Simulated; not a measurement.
# V_Na (site 1) (0) in a 60-atom cell of Na3BrO (Pm-3m), part 2 of 2

Wanted: the geometry of V_Na (site 1) at charge 0 in Na3BrO (Pm-3m), and the states that it brings. We take a cell of 60 host atoms with 1 Na taken out.

Plane-wave PAW DFT, PBEsol; relaxation and single points of a defect supercell.

So far: Starting point; Geometry, PBEsol.

## Step 3: Single point

Level of this step: plane-wave PAW DFT, PBEsol; single point of a neutral defect supercell on the structure relaxed with PBEsol.

Defect states can disperse in a cell of this size, so the energy is taken again at a 2×2×2 shifted mesh, on the relaxed structure. This run also reports how far each state near the gap is spread, and the spin density at the nuclei.

The sampling is now a 2×2×2 shifted mesh.

q0_M1.point/input.yaml

```yaml
crystal:
  checkpoint: "../q0_M1.relax.run"
  host: checkpoint
basis:
  ecutwfc: 420
  xc_grid: 2
hamiltonian:
  xc: pbesol
kpoints:
  mp_grid: { grid: [2, 2, 2], shift: [0.5, 0.5, 0.5] }
magnetization:
  spin_polarized: true
  initial_magnetization: 1
  spin_locking: { lock_magnetization: hard }
scf:
  occupations: { method: fermi_dirac, width: 0.01 }
  max_iter: 100
output:
  forces: true
  eigenvalues: true
  charged_corrections:
    epsilon: 3.26
    static_epsilon: 9.4
    defect_position: [0.5, 0.5, 0.25]
  eigenstates: { localisation: true }
  populations: true
  efg: {}
checkpoint:
  read: "../q0_M1.relax.run"
  write: "../q0_M1.point.run"
  compress: false
  write_wavefunctions: false
  write_every: 100000
```

The run is started by

```
$ dft run input.yaml --threads 4 --pin off --max-ram 7536MiB --backend cpu --events-out ev --progress --plain --runs-dir out
```

Numbers of over 12 decimals in the logs are rounded to 6 here.

Log:

```text
[...]
crystal.checkpoint: the structure is that of <dir>, a `relax` run, at its step 4: its result, under pbesol at a charge of 0 e; 59 atoms read, 0 with a starting moment; crystal.structure_sha256 for this input is
[...]
Crystal: 59 atoms, lattice volume = 1124.429 Å³
Basis set: ecut = 420 eV, 22007 PW (Γ), exchange–correlation on 144×180×128 points (8 copies of the dense FFT grid, shifted against one another)
Bands: 295, of which v1, the nominal top of the filled ones, is band 236 counted from 1 (235 counted from 0)
Symmetry: 1 space group operations
[...]
k-points: 4 of 8 (time reversal used)
[...]
Stability of the state it starts from, as read at its close in the collinear treatment: not read negative (Ritz values of 1 − χ₀K, real part plus size of imaginary part, from 0.81 to 0.91, by its mixing steps under no symmetry); [...]
Starting moments: Σ|m| = 1 μB on 59 of 59 sites; this step starts from the density that it was given
[...]
iter 1 solved again at ethr=2.33e-6 eV; its pass at ethr=3.10e-3 eV (dr2=1.10e-2 eV) is discarded
[...]
SCF iter  17: F=-91272.884915 eV  HF=-91272.884915 eV  |F-HF|=1.31e-10  |Δ(HF+E_count)|=  7.42e-10  Δρ=1.72e-7 (↑1.68e-7 ↓1.72e-7)  dr2=4.50e-10  dr2_m=1.67e-10  M=1.000 μB ∫|m|=1.111 μB  ethr=1.25e-11  ⟨swp⟩=2.0  Hψ=4132  notcnv=0
SCF 1 converged in 17 iterations: F = -91272.884915 eV  dr2 = 4.50e-10
[...]
SCF converged after 17 iterations
[...]
Magnetization: 1.0000 μB (236.0000 up, 235.0000 down)
Absolute magnetization: 1.1120 μB (∫|ρ↑−ρ↓|, with the PAW one-centre terms)
[...]
Per-site moments (μB) at R_I (Å): [(0.000525205, 0.928454), (0.000198317, 0.934998), (0.00373643, 0.904584), [... 56 left out ...]
Free energy (F): -91272.884915 eV
[...]
Internal energy: -91272.878349 eV  (E = F + TS)
E sigma→0 (E₀):  -91272.881632 eV
Entropy (-TS):   -0.006566 eV (-0.111 meV/atom)
Fermi energy:    3.317668 (↑ 4.625150, ↓ 3.317598) eV
[...]
--- Forces (eV/Å), atoms counted from 1 ---
  atom   1  Na    -0.00344990    -0.00278619    -0.00061628
  atom   2  Na    -0.00062156     0.00183686    -0.00116443
  [... 1 atom left out ...]
  atom   4  Na     0.00384035     0.00150720    -0.00419517
  atom   5  Na     0.00194064     0.00366430     0.00161581
  [... 3 atoms left out ...]
  atom   9  Na    -0.00031073    -0.00200000     0.00233742
  [... 5 atoms left out ...]
  atom  15  O      0.01921237     0.00140967     0.00360300
  [... 8 atoms left out ...]
  atom  24  Na     0.00295665    -0.00341941    -0.00116450
  [... 9 atoms left out ...]
  atom  34  Na    -0.00239325    -0.00557513    -0.00230631
  atom  35  Na    -0.00295973     0.00220955     0.00144524
  [... 1 atom left out ...]
  atom  37  Na    -0.00074750     0.00144976     0.00373720
  [... 5 atoms left out ...]
  atom  43  O     -0.01354787     0.00434451     0.00033718
  [... 8 atoms left out ...]
  atom  52  Na    -0.00144877     0.00011753    -0.00360898
  [... 7 atoms left out ...]
  max |Σ_I F_I| component: 4.01e-5 eV/Å
--- PAW observables at the nuclei: V_zz in 10²¹ V/m², potentials from the cell's mean, atoms counted from 1 ---
  [... 6 lines on atoms farther from the defect left out ...]
  atom   4  Na V_zz =    -3.749547   η = 0.0412   by run symmetry: allowed
            electrostatic potential = -976.339376 V   contact ρ = 5876.782519 e/Å³   contact ρ_s (e/Å³): all electrons -0.041027, valence -0.039978
  atom   5  Na V_zz =    -3.801161   η = 0.0489   by run symmetry: allowed
[...]
atom   9  Na V_zz =    -3.784385   η = 0.0433   by run symmetry: allowed
[...]
atom  15  O  V_zz =    +7.642457   η = 0.0221   by run symmetry: allowed
[...]
atom  24  Na V_zz =    -3.779503   η = 0.0436   by run symmetry: allowed
[...]
atom  34  Na V_zz =    -3.795656   η = 0.0490   by run symmetry: allowed
[...]
atom  35  Na V_zz =    -3.749468   η = 0.0418   by run symmetry: allowed
[...]
atom  37  Na V_zz =    -3.782128   η = 0.0433   by run symmetry: allowed
[...]
atom  43  O  V_zz =    +7.668376   η = 0.0214   by run symmetry: allowed
[...]
atom  52  Na V_zz =    -3.777969   η = 0.0435   by run symmetry: allowed
[...]
--- Band table (eV; the first three rows and the last of 8) ---
[...]
[... further k-points left out ...]
--- Löwdin populations: 59 sites ---
  site symbol       q [e]    m [muB]
     0     Na      8.3338    -0.0011
     1     Na      8.3347    -0.0009
  [... 1 atom left out ...]
     3     Na      8.3242    -0.0037
     4     Na      8.3251    -0.0032
  [... 3 atoms left out ...]
     8     Na      8.3252    -0.0036
  [... 5 atoms left out ...]
    14      O      7.1139     0.3410
  [... 8 atoms left out ...]
    23     Na      8.3252    -0.0036
  [... 9 atoms left out ...]
    33     Na      8.3252    -0.0033
    34     Na      8.3242    -0.0037
  [... 1 atom left out ...]
    36     Na      8.3251    -0.0036
  [... 5 atoms left out ...]
    42      O      7.1133     0.3421
  [... 8 atoms left out ...]
    51     Na      8.3253    -0.0036
  [... 7 atoms left out ...]
  spilling = 0.004354 (of n_electrons = 471.000000)
```

Run time: 3 min. Hardware: 4 threads of Intel Xeon 6975P-C (Granite Rapids), shared host; peak memory 6.1 GiB.

In the SCF lines HF is the Harris–Foulkes energy and dr2 the Hartree energy of the density residual, in eV; the loop may stop once dr2 is under the threshold and the program's other checks hold. Hψ counts applications of the Hamiltonian.

Under PBEsol at a 2×2×2 shifted mesh the largest force component on this structure is 0.02 eV/Å.

From eigenstates.tsv, first k-point; energies on the run's zero. The participation number counts the atoms that a state is spread over, of 59; bands count from 0.

| spin | band | energy (eV) | occupation | participation | largest share on | share |
| --- | --- | --- | --- | --- | --- | --- |
| down | 229 | 3.196 | 1.00 | 11.3 | O14 | 0.14 |
| down | 230 | 3.200 | 1.00 | 11.8 | O28 | 0.17 |
| down | 231 | 3.215 | 1.00 | 12.0 | O14 | 0.14 |
| down | 232 | 3.256 | 1.00 | 12.6 | O58 | 0.11 |
| down | 233 | 3.265 | 0.99 | 14.7 | O29 | 0.10 |
| down | 234 | 3.284 | 0.96 | 6.3 | O43 | 0.27 |
| down | 235 | 3.346 | 0.06 | 5.3 | O43 | 0.30 |
| down | 236 | 6.210 | 0.00 | 57.2 | Na33 | 0.02 |
| down | 237 | 6.777 | 0.00 | 57.1 | Br54 | 0.02 |
| down | 238 | 7.201 | 0.00 | 56.3 | Br25 | 0.02 |
| down | 239 | 7.429 | 0.00 | 53.7 | Na53 | 0.03 |
| up | 230 | 3.152 | 1.00 | 12.5 | O29 | 0.12 |
| up | 231 | 3.158 | 1.00 | 7.7 | O28 | 0.23 |
| up | 232 | 3.163 | 1.00 | 11.8 | O14 | 0.14 |
| up | 233 | 3.182 | 1.00 | 11.0 | O28 | 0.13 |
| up | 234 | 3.225 | 1.00 | 13.6 | O58 | 0.11 |
| up | 235 | 3.230 | 1.00 | 11.5 | O29 | 0.14 |
| up | 236 | 6.202 | 0.00 | 57.2 | Na33 | 0.02 |
| up | 237 | 6.764 | 0.00 | 57.0 | Br54 | 0.02 |
| up | 238 | 7.186 | 0.00 | 56.3 | Br25 | 0.02 |
| up | 239 | 7.420 | 0.00 | 53.6 | Na53 | 0.03 |
| up | 240 | 7.846 | 0.00 | 54.8 | Br39 | 0.03 |

Valence electrons by atom (Löwdin), nearest atoms first, with the excess over far atoms of the same element, which can also hold differences between inequivalent host sites (the log counts sites from 0):

| atom | distance from the centre (Å) | electrons | excess |
| --- | --- | --- | --- |
| O15 | 2.43 | 7.114 | -0.144 |
| O43 | 2.44 | 7.113 | -0.145 |
| Na35 | 3.02 | 8.324 | -0.012 |
| Na4 | 3.03 | 8.324 | -0.012 |
| Na24 | 3.11 | 8.325 | -0.011 |
| Na9 | 3.11 | 8.325 | -0.011 |
| Na37 | 3.11 | 8.325 | -0.011 |
| Na5 | 3.12 | 8.325 | -0.011 |

The largest moments in the atoms' spheres: O43 0.28, O15 0.28, O13 0.05, O42 0.05, O58 0.03, O30 0.03 μB.

Isotropic hyperfine couplings from the contact spin densities (Fermi contact term with core polarisation, no dipolar part), the largest:

| atom | isotope | distance from the centre (Å) | contact spin density (e/Å³) | A (MHz) |
| --- | --- | --- | --- | --- |
| Br54 | 79Br | 5.57 | -0.0818 | -13.6 |
| Br39 | 79Br | 5.57 | -0.0817 | -13.6 |
| Br26 | 79Br | 3.28 | -0.0571 | -9.5 |
| Br41 | 79Br | 3.27 | -0.0570 | -9.5 |
| Br11 | 79Br | 3.28 | -0.0570 | -9.5 |
| Br56 | 79Br | 3.28 | -0.0569 | -9.5 |
| Br55 | 79Br | 5.57 | -0.0490 | -8.2 |
| Br12 | 79Br | 5.56 | -0.0490 | -8.2 |
| Br40 | 79Br | 5.57 | -0.0490 | -8.2 |
| Br27 | 79Br | 5.56 | -0.0489 | -8.1 |

## Step 4: Summary of results

| Item | Value |
| --- | --- |
| charge | 0 |
| total moment | 1.00 μB, locked in the input |
| energy gained in the first finished relaxation of this state as set up | 0.64 eV, from the randomly displaced start |
| largest displacement from the ideal sites | 0.22 Å |
| atoms nearest to the centre | O 2.43, O 2.44, Na 3.02, Na 3.03, Na 3.11, Na 3.11, Na 3.11, Na 3.12, Na 3.12, Na 3.13 Å |
| states at the filling edge | filled in part |
| largest moment in an atom's sphere | 0.28 μB on O43; 1 other comes within a tenth of that |

In words: At charge 0 the cell relaxes by 0.64 eV from its start (a figure that depends in part on that start) in its first finished relaxation; after the last one (PBEsol) atoms stand up to 0.22 Å from the ideal sites. place-levels (PBEsol) holds charge 0 at 1 μB, and puts (+1/0) at 0.00 eV (with band filling) and (0/−1) at 0.33 eV above the valence top, with a gap of 1.94 eV. The energy fell by 0.640 eV from the randomly displaced start; against the sites as typed, Na35 ends farthest off, by 0.22 Å, once the mean shift is taken out. Under PBEsol at a 2×2×2 shifted mesh, some levels at the filling edge are filled in part, under a smearing of 0.01 eV. Limits: PBEsol makes the gap too small and tends to spread out bound carriers.

[Logs are printed without paths, hosts, clocks, repeated set-up lines and the standing remarks that a program may print on its own settings, such as how far it seeks lower states.]

[Hosts, paths, dates, database ids (printed as entryN), source tags and the programs' standing remarks are cut or masked in the printed files.]

[A defect's name tells the site on which it was built; relaxed atoms can leave that site.]

[For some hosts the program warned that the k-mesh of the response run may be too coarse for force constants and the static dielectric constant; such warnings are not shown here.]
